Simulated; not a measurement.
# CsPbI2Br (P4/mmm): band gap by G0W0 on PBE

How far does one-shot GW move the PBE gap of CsPbI2Br (P4/mmm)?

Calculated with an electronic-structure code; PBE, then G0W0 on it, plane waves, PAW.

This is a report of a sequence of runs, with most program output left out.

## Step 1: The starting structure

Symmetry: P4/mmm, No. 123, tetragonal system. Conventional cell: a = 6.375 Å, b = 6.375 Å, c = 5.962 Å, α = 90.00°, β = 90.00°, γ = 90.00°. Nearest to Cs lie 8 I at 4.36 Å and 4 Br at 4.51 Å. Nearest to Pb lie 2 Br at 2.98 Å and 4 I at 3.19 Å. Nearest to I lie 2 Pb at 3.19 Å and 4 Cs at 4.36 Å. Nearest to Br lie 2 Pb at 2.98 Å and 4 Cs at 4.51 Å. Farther neighbours and most contacts between anions are not listed.

The cell and positions are those that the Materials Project relaxed with its own functionals (PBE, PBE+U or r2SCAN), kept fixed. Spin-orbit coupling is left out unless a step names it.

## Step 2: The PBE band structure

The cheap functional maps the bands first; the places of the edges decide which points the dearer methods must see.

This step: DFT, PBE, plane waves, PAW; PAW set soft_1.

Input file input.yaml:

```yaml
crystal:
  lattice:
    - [6.375296, 0.0, 0.0]
    - [0.0, 6.375296, 0.0]
    - [0.0, 0.0, 5.96222]
  atoms:
    - { symbol: Cs, position: [0.5, 0.5, 0.5] }
    - { symbol: Pb, position: [0.0, 0.0, 0.0] }
    - { symbol: I, position: [0.0, 0.5, 0.0] }
    - { symbol: I, position: [0.5, 0.0, 0.0] }
    - { symbol: Br, position: [0.0, 0.0, 0.5] }
kpoints:
  mp_grid: { grid: [4, 4, 4] }
  band_path:
    path:
      - [[0.0, 0.0, 0.0], [0.0, 0.5, 0.0], [0.5, 0.5, 0.0], [0.0, 0.0, 0.0], [0.0, 0.0, 0.5], [0.0, 0.5, 0.5], [0.5, 0.5, 0.5], [0.0, 0.0, 0.5]]
      - [[0.0, 0.5, 0.0], [0.0, 0.5, 0.5]]
      - [[0.5, 0.5, 0.0], [0.5, 0.5, 0.5]]
    npoints: 10
hamiltonian:
  xc: pbe
  pseudopotentials: { kind: paw, paw: { folder: soft_1 } }
scf:
  occupations: { method: fermi_dirac, width: 0.02 }
  n_extra_bands: 5
output:
  eigenvalues: true
  forces: true
  stress: true
  write_density: true
  write_potential: true
  elf: true
  volumetric_format: npy
```

Command:

```
> dft run input.yaml --threads 2 --pin off --max-ram 92160MiB --backend cuda --events-out ev --progress --plain --runs-dir out --devices 1 --max-vram 13GiB
```

Wall time 11 s (1 × NVIDIA H100 80GB HBM3 (shared by 6 runs) with 2 threads of AMD EPYC 7R13 (Zen 3), shared host); peak memory 1.1 GiB.

This step gave:

| Item | Value |
| --- | --- |
| pressure | 0.3397 GPa |
| filled bands | 32 |
| gap | 1.470 eV |
| valence top at | A |
| conduction bottom at | A |
| least direct gap | 1.470 eV |

The gap is direct, at (0.500, 0.500, 0.500).

Electronic bands along the path, in eV, zero at the top of the highest nominally filled band:

```
    point  band 29  band 30  band 31  band 32  band 33  band 34  band 35  band 36
        Γ    -1.32    -1.30    -1.28    -1.28     3.14     4.03     4.44     4.63
  halfway    -1.40    -1.39    -1.34    -1.31     3.66     3.86     4.41     4.70
        X    -1.54    -1.47    -1.37    -0.94     2.25     4.42     4.98     4.99
  halfway    -1.50    -1.45    -1.12    -0.86     2.10     3.55     4.79     4.93
        M    -1.53    -1.42    -0.88    -0.50     1.91     1.91     4.78     5.29
  halfway    -1.42    -1.42    -1.37    -1.13     3.67     3.68     4.14     4.64
        Γ    -1.32    -1.30    -1.28    -1.28     3.14     4.03     4.44     4.63
  halfway    -1.43    -1.40    -1.32    -1.32     3.76     4.17     4.47     4.85
        Z    -1.50    -1.36    -1.36    -1.17     2.55     4.87     4.89     5.19
  halfway    -1.49    -1.43    -1.24    -1.00     2.35     3.55     4.91     5.08
        R    -1.66    -1.64    -1.03    -0.50     1.89     2.15     4.83     5.12
  halfway    -1.27    -1.15    -1.02    -0.42     1.69     1.91     3.25     4.56
        A    -1.00    -1.00    -0.86     0.00     1.47     1.47     1.65     4.17
  halfway    -1.37    -1.18    -1.15    -0.95     2.13     3.37     3.40     4.77
        Z    -1.50    -1.36    -1.36    -1.17     2.55     4.87     4.89     5.19
jump to X    -1.54    -1.47    -1.37    -0.94     2.25     4.42     4.98     4.99
  halfway    -1.60    -1.43    -1.20    -0.84     2.08     3.75     4.83     4.94
        R    -1.66    -1.64    -1.03    -0.50     1.89     2.15     4.83     5.12
jump to M    -1.53    -1.42    -0.88    -0.50     1.91     1.91     4.78     5.29
  halfway    -1.24    -1.24    -0.87    -0.40     1.70     1.70     3.28     4.67
        A    -1.00    -1.00    -0.86     0.00     1.47     1.47     1.65     4.17
```

ELF in the ac plane at fractional y = 0.000, with atoms of Pb and I and Br within 0.2 Å of it. It is the smooth field of the valence electrons, not physical close to the nuclei.

Values, 9 rows by 16 columns, each cell a mean:
```
0.16 0.34 0.42 0.23 0.39 0.69 0.54 0.34 0.33 0.41 0.64 0.60 0.24 0.32 0.43 0.22
0.33 0.30 0.21 0.10 0.20 0.58 0.74 0.72 0.71 0.74 0.70 0.38 0.11 0.15 0.26 0.33
0.55 0.51 0.38 0.17 0.05 0.13 0.39 0.60 0.63 0.51 0.25 0.06 0.08 0.28 0.45 0.54
0.56 0.81 0.84 0.67 0.27 0.04 0.02 0.07 0.09 0.04 0.02 0.11 0.49 0.78 0.86 0.68
0.07 0.62 0.88 0.78 0.46 0.08 0.01 0.01 0.01 0.01 0.02 0.23 0.66 0.85 0.85 0.26
0.75 0.82 0.77 0.54 0.17 0.03 0.06 0.18 0.22 0.12 0.03 0.06 0.35 0.68 0.81 0.79
0.38 0.33 0.22 0.09 0.06 0.25 0.57 0.72 0.74 0.66 0.42 0.12 0.05 0.15 0.28 0.36
0.37 0.38 0.29 0.14 0.27 0.65 0.71 0.62 0.60 0.67 0.72 0.48 0.15 0.21 0.35 0.38
0.06 0.25 0.44 0.25 0.42 0.68 0.47 0.29 0.36 0.33 0.61 0.62 0.26 0.34 0.40 0.11
```
Columns run along a (6.4 Å), rows up along c (6.0 Å). Atoms in or near the plane, at fractional coordinates: Pb at (0.00, 0.00), I at (0.50, 0.00), Br at (0.00, 0.50).

Electrostatic potential energy in the ac plane at fractional y = 0.000, with atoms of Pb and I and Br within 0.2 Å of it. With pseudopotentials it is smooth inside the atoms' cores, unlike the true potential.

Ten even steps from '0' (-41 eV) to '9' (9 eV), each cell a mean:
```
102788515732798511
025899731125898731
568999986678999876
889999999999999998
889999999999999998
468999999999999975
016999999999999840
004899999999999710
004899999999999720
147999999999999862
789999999999999987
899999999999999998
788999998889999987
247899863247999853
003798622413898610
201788517942788401
```
Columns run along a (6.4 Å; values clipped at the 3rd and 97th percentile), rows up along c (6.0 Å). Atoms in or near the plane, at fractional coordinates: Pb at (0.00, 0.00), I at (0.50, 0.00), Br at (0.00, 0.50).

## Step 3: One-shot GW

Now the one-shot GW correction: screening in the RPA, then the self-energy of the levels asked for. This step takes PAW set soft_1 files.

This step: G0W0 on PBE, plane waves, PAW; PAW set soft_1.

input.yaml, the sections that differ from step 2:

```yaml
kpoints:
  mp_grid: { grid: [4, 4, 4] }
scf:
  occupations: { method: fixed }
gw:
  n_empty_bands: 1010
  ecut_chi: 150.0
  qp_bands: [v2, c2]
  qp_kpoints: band_edges
  screening: { model: contour_deformation }
# crystal, hamiltonian: as in step 2
# output: removed
```

Elapsed: 2.8 min, on 1 × NVIDIA H100 80GB HBM3 (shared by 6 runs) with 2 threads; peak memory 6 GiB; 4.9 min of CPU time.

This step gave:

| Quantity | Value |
| --- | --- |
| bands summed | 1042 |
| RPA ε∞ on this mesh (eigenvalues) | 5.172, 6.853, 6.853 |
| plane waves in the screening matrix | 995 |
| q-points in the mesh | 64 |
| G0W0 gap on the mesh | 2.436 eV |
| k of the valence top | -0.5, -0.5, -0.5 |
| k of the conduction bottom | -0.5, -0.5, -0.5 |
| starting gap on the mesh | 1.470 eV |
| Z at the valence top | 0.7649 |
| Z at the conduction bottom | 0.7791 |
| least direct G0W0 gap on the computed points | 2.436 eV |

The gap on the mesh goes from 1.47 eV to 2.44 eV, a correction of +0.97 eV. Between the two edge states, bare exchange in place of the xc potential would open the gap by 4.75 eV, and correlation takes back 3.78 eV.

Limits: finite bands, cutoff and mesh; no spin-orbit coupling. v1 is the top filled band, c1 the lowest empty one. The levels before and after the correction (eV, zero at the valence-band top of each column):

```
           conduction bottom  valence top
Kohn-Sham               1.47         0.00
     G0W0               2.44         0.00
```

```
                            level  occupation  energy (eV)
Kohn-Sham     (-0.5 -0.5 -0.5) v2           2       -0.860
Kohn-Sham     (-0.5 -0.5 -0.5) v1           2        0.000
Kohn-Sham  (-0.5 -0.5 -0.5) c1-c2           0        1.470
     G0W0     (-0.5 -0.5 -0.5) v2           2       -1.177
     G0W0     (-0.5 -0.5 -0.5) v1           2        0.000
     G0W0  (-0.5 -0.5 -0.5) c1-c2           0        2.436
```

How the two edges are built up, in eV (the quasiparticle level is the starting level plus Σx plus Σc less Vxc):

```
 run               edge  start      Σx     Σc     Vxc     Z    QP
G0W0        valence top   3.69  -17.67   0.56  -16.31  0.76  2.89
G0W0  conduction bottom   5.16   -8.21  -3.22  -11.60  0.78  5.32
```

## Step 4: What spin-orbit coupling does to the gap

Spin-orbit coupling can split or shift the edges; a non-collinear run measures by how much.

This step: DFT, PBE with spin-orbit coupling, plane waves, PAW; PAW set soft_1.

Input file input.yaml:

```yaml
crystal:
  lattice:
    - [6.375296, 0.0, 0.0]
    - [0.0, 6.375296, 0.0]
    - [0.0, 0.0, 5.96222]
  atoms:
    - { symbol: Cs, position: [0.5, 0.5, 0.5] }
    - { symbol: Pb, position: [0.0, 0.0, 0.0] }
    - { symbol: I, position: [0.0, 0.5, 0.0] }
    - { symbol: I, position: [0.5, 0.0, 0.0] }
    - { symbol: Br, position: [0.0, 0.0, 0.5] }
kpoints:
  mp_grid: { grid: [4, 4, 4] }
  band_path:
    path:
      - [0.0, 0.0, 0.0]
      - [0.0, 0.5, 0.0]
      - [0.5, 0.5, 0.0]
      - [0.0, 0.0, 0.5]
      - [0.0, 0.5, 0.5]
      - [0.5, 0.5, 0.5]
    npoints: 1
hamiltonian:
  xc: pbe
  pseudopotentials: { kind: paw_fr, paw: { folder: soft_1 } }
scf:
  occupations: { method: fixed }
  n_extra_bands: 10
magnetization:
  noncollinear: true
  spin_orbit: true
output:
  eigenvalues: true
  forces: true
  stress: true
```

The job ended after 10 s (1 × NVIDIA H100 80GB HBM3 (shared by 6 runs) with 2 threads; peak memory 1.1 GiB; 16 s of CPU time).

This step gave:

* pressure: 0.3180 GPa
* gap: 0.2775 eV
* valence top at: A
* conduction bottom at: A
* least direct gap: 0.2775 eV

The gap by band count is 0.28 eV. The coupling has all but closed it or inverted the bands, so the difference from PBE may be no measure of the shift.

With spin-orbit coupling the PBE gap goes from 1.470 eV to 0.277 eV, a change of −1.193 eV, read at the same corners and edge points and on the mesh. With a gap this narrow beside heavy atoms the coupling is no small change and can invert the bands, so the change can't simply be added to the G0W0 gap.

## Step 5: Results

```yaml
pbe_gap: 1.47 eV, direct
g0w0_gap_on_the_mesh: 2.44 eV, from k = (-0.500, -0.500, -0.500) to k = (-0.500, -0.500, -0.500)
gw_settings: 4×4×4 mesh, 1010 empty bands, screening to 150 eV, PAW set soft_1 files
known_limits: not at the basis limit; no spin-orbit coupling
```

G0W0 changes the gap by +0.97 eV, from 1.47 eV to 2.44 eV on the mesh: the valence edge shifts by −0.80 eV and the conduction edge by +0.16 eV on the run's own scale. Z is 0.76 and 0.78 at the edges, as usual for well-defined quasiparticles. The GW step took 2.8 min, about 16 times the 11 s of the PBE step. The run is at finite bands, cutoff and mesh; with a second rung (501 bands and 90 eV gave 2.30 eV, 1042 bands and 150 eV 2.44 eV), a line in one over the bands estimates the limit at 2.56 eV on this mesh. Where an edge is built on 6p states of lead, bismuth or thallium, scalar-relativistic gaps usually stand too wide, by a few tenths to over one eV. The many-body steps are scalar-relativistic: spin-orbit coupling is not in them.

[Paths, hosts, dates, memory and timing lines, banners, echoed tables and standing remarks are left out of the program output.]

[Logs are printed without paths, hosts, clocks, repeated set-up lines and the standing remarks that a program may print on its own settings, such as how far it seeks lower states.]

[Runs of the session that timed out or met a known fault of the program may be left out.]

[Cells called generated may have been cut or substituted from an entry of the Crystallography Open Database or the Materials Project.]

[Hosts, paths, dates, database ids (printed as entryN), source tags and the programs' standing remarks are cut or masked in the printed files.]
